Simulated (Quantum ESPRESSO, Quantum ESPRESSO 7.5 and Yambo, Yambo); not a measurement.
# Excitons of LiBr (Fm-3m): kernels and approximations

Aim: follow the lowest exciton of LiBr (Fm-3m) as the mesh is refined.

Main program and level: Quantum ESPRESSO 7.5 and Yambo 5.3.0; PBE and many-body steps on it, plane waves.

### Step 1. Set-up

It takes space group Fm-3m (No. 225, cubic). The conventional cell has a = 5.501 Å, b = 5.501 Å, c = 5.501 Å, α = 90.00°, β = 90.00°, γ = 90.00°. Li has 6 Br at 2.75 Å nearest. Nearest to Br lie 6 Li at 2.75 Å. Farther neighbours and most contacts between anions are not listed.

The cell and positions come from the Crystallography Open Database and are kept as given unless a step says otherwise.

### Step 2. Empty states on the mesh, 6×6×6 mesh, 183 bands

This step: Quantum ESPRESSO 7.5; DFT, PBE, plane waves, norm-conserving pseudopotentials.

The sums over transitions need many empty states on a uniform mesh; this step solves for them.

Contents of pw.in:

```
&control
  calculation = 'nscf'
  prefix = 'x'
  outdir = 'o'
  pseudo_dir = 'pseudo'
/
&system
  ibrav = 0
  nat = 2
  ntyp = 2
  ecutwfc = 76.0
  nbnd = 183
  force_symmorphic = .true.
/
&electrons
  conv_thr = 1e-9
  electron_maxstep = 80
  diago_full_acc = .true.
  diago_thr_init = 5e-6
/
ATOMIC_SPECIES
  Li 6.94 Li.upf
  Br 79.904 Br.upf
CELL_PARAMETERS angstrom
  0.0000000000 2.7506500000 2.7506500000
  2.7506500000 0.0000000000 2.7506500000
  2.7506500000 2.7506500000 0.0000000000
ATOMIC_POSITIONS crystal
  Li 0.0000000000 0.0000000000 0.0000000000
  Br 0.5000000000 0.5000000000 0.5000000000
K_POINTS automatic
  6 6 6 0 0 0
```

Command:

```sh
OMP_NUM_THREADS=1 mpirun -n 4 pw.x -nk 4 -in pw.in > pw.out
```

What it wrote:

```text
Program PWSCF v.7.5 starts

     This program is part of the open-source Quantum ESPRESSO suite
     for quantum simulation of materials; please cite
         "P. Giannozzi et al., J. Phys.:Condens. Matter 21 395502 (2009);
         "P. Giannozzi et al., J. Phys.:Condens. Matter 29 465901 (2017);
         "P. Giannozzi et al., J. Chem. Phys. 152 154105 (2020);
     in publications or presentations arising from this work. More details at

     Atomic positions and unit cell read from directory:
     o/x.save/

     Message from routine setup:
[...]
76.5184  76.6507  76.6507  77.9797  78.3263  78.7152  78.7152  82.2805
     [... 11 further rows ...]
   142.1846 142.1846 142.4484 144.3584 144.3584 145.1192 145.1192 145.3436
   146.7528 147.6416 147.8736 147.8736 148.5492 148.5492 149.2971

          k =-0.3536-0.3536 0.3536 (  3142 PWs)   bands (ev):

     [... further k-points ...]

     highest occupied, lowest unoccupied level (ev):     3.6882    8.6263

     XML data file, pseudopotentials, collected wavefunctions

=------------------------------------------------------------------------------=
   JOB DONE.
=------------------------------------------------------------------------------=
```

The job ended after 9.1 s (4 MPI ranks of AMD EPYC 9R45, shared host; peak memory 0.43 GiB; 36 s of CPU time).

This step gave:

| Property | Result |
| --- | --- |
| gap | 4.938 eV |
| k of the valence top | 0, 0, 0 |
| k of the conduction bottom | 0, 0, 0 |
| least direct gap | 4.938 eV |
| k points computed | 16 |
| lowest point of the top converged band, above the valence top | 140.2566 eV |

On this mesh the gap is 4.938 eV.

The density comes from a self-consistent run that is not shown.

### Step 3. Conversion and set-up

This step: Yambo 5.3.0; conversion and set-up on PBE, plane waves, norm-conserving pseudopotentials.

The states are converted to the many-body program's format and the q mesh is built.

Command:

```sh
(cd o/x.save; p2y > p2y.log; mv SAVE ../..); yambo > setup.log
```

What it wrote:

```text
 Yambo, version 5.3.0

 [02] CORE Variables Setup
 =========================

  [02.01] Unit cells
  ==================

  Cell kind             :  FCC
  Atoms in the cell     :  Li  Br
  number of Li atoms    :  1
  number of Br atoms    :  1

  List of atomic masses
  Mass of Li    :  6.940000
  Mass of Br    :  79.90400

  List of atomic coordinates    : [cc]
  Li1       :  0.000000  0.000000  0.000000  order 1
  Br1       :  5.197975  5.197975  5.197975  order 2

  Alat factors          :  5.197975  5.197975  5.197975 [a.u.]
  Direct lattice volume :  280.8876 [a.u.]
[...]
Q [ 1]         [rlu]:  0.000000  0.000000  0.000000
 Q [ 2]         [rlu]: -0.25020E-16 -0.25020E-16  0.16667
 Q [ 3]         [rlu]: -0.50040E-16 -0.50040E-16  0.33333
[...]
Q [ 8]         [rlu]:  0.65472E-16  0.16667     -0.33333
 Q [ 9]         [rlu]: -0.54711E-17  0.16667     -0.16667
 Q [10]         [rlu]: -0.17211E-17  0.33333      0.33333
     [... 4 further rows ...]
 Q [15]         [rlu]:  0.166667  0.333333 -0.333333
 Q [16]         [rlu]:  0.166667 -0.500000 -0.333333

  [03.01] X indexes
  =================

   [03.01.01] Sigma indexes
   ========================

 [06] Game Over & Game summary
```

### Step 4. Screening and self-energy, 6×6×6 mesh, 183 bands, screening to 210.9 eV

G0W0 replaces the xc potential by the self-energy, built once from these orbitals. Only a window of levels is corrected, while the sums run over the empty bands that the input names.

This step: G0W0 on PBE, plane waves, norm-conserving pseudopotentials.

Contents of gw1.in:

```
HF_and_locXC
gw0
dyson
ppa
em1d
rim_cut
RandQpts= 1000000
RandGvec= 1 RL
EXXRLvcs= 76 Ry
VXCRLvcs= 304 Ry
Chimod= "HARTREE"
% BndsRnXp
 1 | 183 |
%
NGsBlkXp= 15.5 Ry
% LongDrXp
 1 | 1 | 1 |
%
% GbndRnge
 1 | 183 |
%
DysSolver= "n"
ExtendOut
PPAPntXp= 27.21138 eV
% QPkrange
 1 | 1 | 9 | 12 |
%
```

Command:

```sh
OMP_NUM_THREADS=1 mpirun -n 4 yambo -F gw1.in -J gw1 -C gw1 > gw1.log
```

What it wrote:

```text
 Yambo, version 5.3.0

 [02] CORE Variables Setup
 =========================

  [... cell, symmetries and grids as in the set-up ...]

  [02.05] Energies & Occupations
  ==============================

  [X] === General ===
  [X] Electronic Temperature                        :  0.000000  0.000000 [eV K]
  [X] Bosonic    Temperature                        :  0.000000  0.000000 [eV K]
  [X] Finite Temperature mode                       : no
  [X] El. density                                   :  0.48050E+24 [cm-3]
[...]
Sx RL components                                 :   3215

   QP @ state[ 1 ] K range                          :  1  1
   QP @ state[ 1 ] b range                          :   9  12
   GF energies kind                                 : Perdew, Burke & Ernzerhof(X)+Perdew, Burke & Ernzerhof(C)
   GF WF`s kind                                     : Perdew, Burke & Ernzerhof(X)+Perdew, Burke & Ernzerhof(C)
   Xs energies kind                                 : Perdew, Burke & Ernzerhof(X)+Perdew, Burke & Ernzerhof(C)
   Xs WF`s kind                                     : Perdew, Burke & Ernzerhof(X)+Perdew, Burke & Ernzerhof(C)

 [11] Game Over & Game summary
```

Numbers from this step:

```
G0W0 gap on the points computed              : 7.895 eV
starting gap on the mesh                     : 4.938 eV
k of the valence top                         : 0, 0, 0
k of the conduction bottom                   : 0, 0, 0
least direct G0W0 gap on the computed points : 7.895 eV
```

The gap on the mesh goes from 4.94 eV to 7.90 eV, a correction of +2.96 eV.

The gap opens by 2.957 eV; the next steps shift the empty bands rigidly by 2.957 eV.

### Step 5. Excitons

Light makes an electron and a hole together. The Bethe-Salpeter equation adds their screened attraction and their exchange, in a window of bands around the gap.

This step: Bethe-Salpeter equation on PBE with a scissors shift, plane waves, norm-conserving pseudopotentials.

Contents of bse3.in:

```
optics
bss
bse
em1s
dipoles
rim_cut
RandQpts= 1000000
RandGvec= 1 RL
Chimod= "HARTREE"
BSKmod= "SEX"
BSEmod= "resonant"
BSSmod= "d"
BSENGexx= 30 Ry
BSENGBlk= 6 Ry
% BSEQptR
 1 | 1 |
%
% BSEBands
 8 | 16 |
%
% BEnRange
 0 | 13 | eV
%
% BDmRange
 0.1 | 0.1 | eV
%
BEnSteps= 131
% BLongDir
 1 | 0 | 0 |
%
% BndsRnXs
 1 | 90 |
%
NGsBlkXs= 6 Ry
% LongDrXs
 1 | 1 | 1 |
%
% KfnQP_E
 2.957 | 1.0 | 1.0 |
%
WRbsWF
```

Command:

```sh
OMP_NUM_THREADS=1 mpirun -n 4 yambo -F bse3.in -J bse3 -C bse3 > bse3.log
```

What it wrote:

```text
 Yambo, version 5.3.0

 [02] CORE Variables Setup
 =========================

  [... cell, symmetries and grids as in the set-up ...]

  [02.05] Energies & Occupations
  ==============================

  [X] === General ===
  [X] Electronic Temperature                        :  0.000000  0.000000 [eV K]
  [X] Bosonic    Temperature                        :  0.000000  0.000000 [eV K]
  [X] Finite Temperature mode                       : no
  [X] El. density                                   :  0.48050E+24 [cm-3]
  [X] Fermi Level                                   :  3.688161 [eV]

  [X] === Gaps and Widths ===
  [X] Conduction Band Min                           :  4.938102 [eV]
  [X] Valence Band Max                              :  0.000000 [eV]
  [X] Filled Bands                                  :  10
  [X] Empty Bands                                   :   11  183
  [X] Direct Gap                                    :  4.938102 [eV]
  [X] Direct Gap localized at k                     :  1
  [X] Indirect Gap                                  :  4.938102 [eV]
  [X] Indirect Gap between kpts                     :  1  1
  [X] Last valence band width                       :  1.136060 [eV]
  [X] 1st conduction band width                     :  2.744105 [eV]

 [03] Transferred momenta grid and indexing
 ==========================================

 [BZ sampling] Q-grid is User defined and/or read from the database

 IBZ Q-points                                      :  16
 BZ  Q-points                                      :  216

 K/Q-points units:
 rlu = crystal or reduced units; cc = cartesian coordinates; iku = interal k-units

 Q [ 1]         [rlu]:  0.000000  0.000000  0.000000
 Q [ 2]         [rlu]: -0.25020E-16 -0.25020E-16  0.16667
 Q [ 3]         [rlu]: -0.50040E-16 -0.50040E-16  0.33333
 Q [ 4]         [rlu]:  0.19549E-16  0.19549E-16 -0.50000
 Q [ 5]         [rlu]: -0.12341E-16  0.16667      0.16667
 Q [ 6]         [rlu]: -0.20583E-17  0.16667      0.33333
 Q [ 7]         [rlu]: -0.31872E-16  0.16667      0.50000
 Q [ 8]         [rlu]:  0.65472E-16  0.16667     -0.33333
 Q [ 9]         [rlu]: -0.54711E-17  0.16667     -0.16667
 Q [10]         [rlu]: -0.17211E-17  0.33333      0.33333
     [... 4 further rows ...]
 Q [15]         [rlu]:  0.166667  0.333333 -0.333333
 Q [16]         [rlu]:  0.166667 -0.500000 -0.333333

  [03.01] X + BSE indexes
  =======================

   [03.01.01] Sigma indexes
   ========================

 [04] Coloumb potential Random Integration (RIM)
 ===============================================

  [04.01] RIM initialization
  ==========================

  * Diagonal components only detected *

  8 x (sBL volume)        :  0.032707 [a.u.]
  sBZ random points       :  1000000
  Points outside the sBZ  :   7999624
  RL volume               :  0.883094 [a.u.]
  Integrated volume       :  0.883136 [a.u.]

  [04.02] RIM integrals
  =====================

  Gamma point sphere radius             :  0.058009 [a.u.]
  Points outside the sphere             :   799635
  [Int_sBZ(q=0) 1/q^2]*(Vol_sBZ)^(-1/3) =:  7.763403
                                 should be <:  7.795600

  Summary of Coulomb integrals for non-metallic bands |Q|[au] RIM/Bare

  Q [1] 0.100000E-4 0.995870 * Q [2] 0.174472 1.064252
  Q [5] 0.201463 1.063621 * Q [9] 0.284911 1.026387
  Q [6] 0.334088 1.018937 * Q [3] 0.348943 1.016307
  Q [10] 0.402925 1.013309 * Q [8] 0.439078 1.010912
  Q [14] 0.450484 1.010147 * Q [7] 0.493481 1.008295
  Q [11] 0.523415 1.007596 * Q [4] 0.523415 1.007596
  Q [12] 0.569822 1.006547 * Q [15] 0.595934 1.005996
  Q [13] 0.604388 1.005640 * Q [16] 0.637081 1.004971

 [WARNING] [Xs] User bands 1-90 break level degeneracy

 [WARNING] [BS] User bands 8-16 break level degeneracy

 [05] External/Internal QP corrections
 =====================================

 [QP_apply] Action to be applied: USER defined scissor

  [05.01]  QP corrections report
  ==============================

  [K+QP] === General ===
[...]
[K+QP] Filled Bands                               :  10
  [K+QP] Empty Bands                                :   11  183
  [K+QP] Direct Gap                                 :  7.895102 [eV]
  [K+QP] Direct Gap localized at k                  :  1
  [K+QP] Indirect Gap                               :  7.895102 [eV]
  [K+QP] Indirect Gap between kpts                  :  1  1
  [K+QP] Last valence band width                    :  1.136060 [eV]
  [K+QP] 1st conduction band width                  :  2.744105 [eV]

  [coarse-grid] Minimum Bare Gap        [ev]:  4.938102
  [coarse-grid] Minimum Gap Correction  [ev]:  2.957000

  Eqp @ K [ 1]
   -58.863      -58.863      -58.860      -58.860      -58.860      -44.353      -13.434     -0.10911E-10
  -0.31759E-11   0.0000       7.8951       13.478       13.478       13.478       15.207       15.207
   15.20716  16.19236  16.19236  16.90910  25.22029  32.38813  32.38813  32.38813
  Eqp @ K [ 2]
  -58.86296 -58.86296 -58.86019 -58.86019 -58.86019 -44.35263 -13.32567  -0.93650
   -0.07107  -0.07107   8.67536  12.54016  12.93246  12.93246  14.55801  14.55801
   15.70482  18.91793  18.91793  19.21243  24.71017  28.68831  28.68831  28.88912
  Eqp @ K [ 3]
[...]
Eqp @ K [ 4]
[...]
Eqp @ K [ 5]
[...]
Eqp @ K [ 6]
[...]
Eqp @ K [ 7]
[...]
Eqp @ K [ 8]
[...]
Eqp @ K [ 9]
[...]
-1.13407  -1.13407   9.20423  10.08230  14.57596  15.39510  15.39510  18.76085
     [... 5 further rows ...]
   -1.68091  -1.13606  10.11196  11.28121  12.74836  13.50305  16.06289  18.24326
   20.25746  20.59195  23.44858  23.46500  24.84539  26.16731  26.63579  26.89935

 [06] Dipoles
 ============

  [06.01] Setup: observables and procedures
  =========================================

  [WARNING] [r,Vnl^pseudo] included in position and velocity dipoles.

  [WARNING] In case H contains other non local terms, these are neglected

 [07] Static Dielectric Matrix
 =============================

 [WR./bse3//ndb.em1s]------------------------------------------------------------
  Brillouin Zone Q/K grids (IBZ/BZ)                :   16  216   16  216
  RL vectors                                       :   4015 [WF]
  Coulomb cutoff potential                         : none
  Electronic Temperature                           :  0.000000 [K]
  Bosonic    Temperature                           :  0.000000 [K]
  Static diel. fun.  energies                      : Perdew, Burke & Ernzerhof(X)+Perdew, Burke & Ernzerhof(C)
  wavefunctions                                    : Perdew, Burke & Ernzerhof(X)+Perdew, Burke & Ernzerhof(C)
  Global Gauge                                     : length
  X matrix size                                    :   89
  X band range                                     :    1   90
  X e/h energy range                               : -1.000000 -1.000000 [eV]
  X Time ordering                                  : T
  X Hxc Kernel                                     : HARTREE
  X Drude frequency                                :  0.000000  0.000000
  X poles                                          :  100.0000 [o/o]
  RL vectors in the sum                            :   4015
  [r,Vnl] included                                 : yes
  Field direction                                  :  0.577350E-5  0.577350E-5  0.577350E-5
  BZ energy Double Grid                            : no
  BZ energy DbGd points                            : 0
  BZ Q point size factor                           : -1.000000
  X Optical Averaged directions                    : none

 [08] Bethe Salpeter Equation driver
 ===================================

  [08.01] Bethe Salpeter Equation @q1
  ===================================

   [08.01.01] Transition pre-analysis @q1
   ======================================

   [08.01.02] Transition Groups build-up @q1
   =========================================

   [BSK] Transition groups (total):   32
   [BSK] Size (resonant):   3888
   [BSK]         (total):   3888
   [BSK] N. of matrices :  1

   [08.01.03] Loading Dipoles @q1
   ==============================

   [08.01.04] Independent Particles properties @q1
   ===============================================

   ==========================================================

   [BSE] Exchange components :   821
   [BSE] Correlation components :    89   459

    [08.01.05.01] Screened interaction header I/O
    =============================================

    [08.01.05.02] Main kernel loop
    ==============================

    [08.01.05.03] Wave-Function Phases
    ==================================

    [BSE] WF phases found       :  66.03009 [o/o]

   [08.01.06] BSE solver(s) @q1
   ============================

   [08.01.07] Diago Solver @q1
   ===========================

 [11] Game Over & Game summary
```

This step gave:

* transitions in the window: 3888
* direct gap of the transition levels: 7.895 eV
* lowest state: 7.255 eV
* first strong exciton (over a fiftieth of the strongest listed): 7.255 eV
* binding of the lowest state below the direct gap: 0.6405 eV
* Coulomb term of one mesh cell: 0.6217 eV

The binding is 1.0 times the screened Coulomb term of one mesh cell (0.62 eV), so it is not shown settled.

The lowest state lies at 7.255 eV, 0.640 eV under the direct gap.

Lines within 3 meV are set at the lowest of them, and the highest group, which the list may cut short, is left out. Exciton lines, with heights relative to the strongest:

```tsv
position (eV)	lines merged	strength, relative
7.255	3	41
7.804	3	100
8.148	3	0.0
8.155	3	0.0
8.161	2	0.0
8.169	2	0.0
8.232	3	0.0
8.239	3	10
```

The ε₂ has structure finer than the step of the table below, so its rows give means over 0.5 eV, whole bins alone (the curve runs from 0 to 13 eV). Peaks (eV: height): BSE 7.30: 8.46, 7.80: 22.5, 9.20: 7.35, 10.60: 10.4; no electron-hole interaction 8.80: 4.66, 9.90: 7.11, 10.50: 10.8, 11.80: 10.3, 12.40: 9.51.

Field along x; broadening 0.1 eV; transition window only. Limits: finite bands, cutoff and mesh; no spin-orbit coupling; exciton not shown settled in the k mesh. ε₂ against photon energy; means over each step:

```tsv
photon energy (eV)	BSE	no electron-hole interaction
0.5	0.0137	0.00917
1.0	0.0155	0.0101
1.5	0.0177	0.0112
2.0	0.0205	0.0125
2.5	0.0240	0.0141
3.0	0.0285	0.0160
3.5	0.0345	0.0183
4.0	0.0429	0.0211
4.5	0.0550	0.0248
5.0	0.0740	0.0297
5.5	0.107	0.0362
6.0	0.174	0.0457
6.5	0.376	0.0604
7.0	2.88	0.0874
7.5	7.06	0.191
8.0	8.83	0.541
8.5	3.31	1.47
9.0	5.93	3.53
9.5	4.47	3.40
10.0	3.15	6.22
10.5	7.73	7.37
11.0	5.77	3.19
11.5	3.46	7.54
12.0	3.12	7.01
12.5	1.97	7.33
```

The program warns that the window of bands cuts a degenerate level, which breaks the symmetry of states and spectrum.

(Part 1 of 3 ends here.)

[Paths, hosts, dates, memory and timing lines, banners, echoed tables and standing remarks are left out of the program output.]

[Logs are printed without paths, hosts, clocks, repeated set-up lines and the standing remarks that a program may print on its own settings, such as how far it seeks lower states.]

[Runs of the session that timed out or met a known fault of the program may be left out.]

[Hosts, paths, dates, database ids (printed as entryN), source tags and the programs' standing remarks are cut or masked in the printed files.]
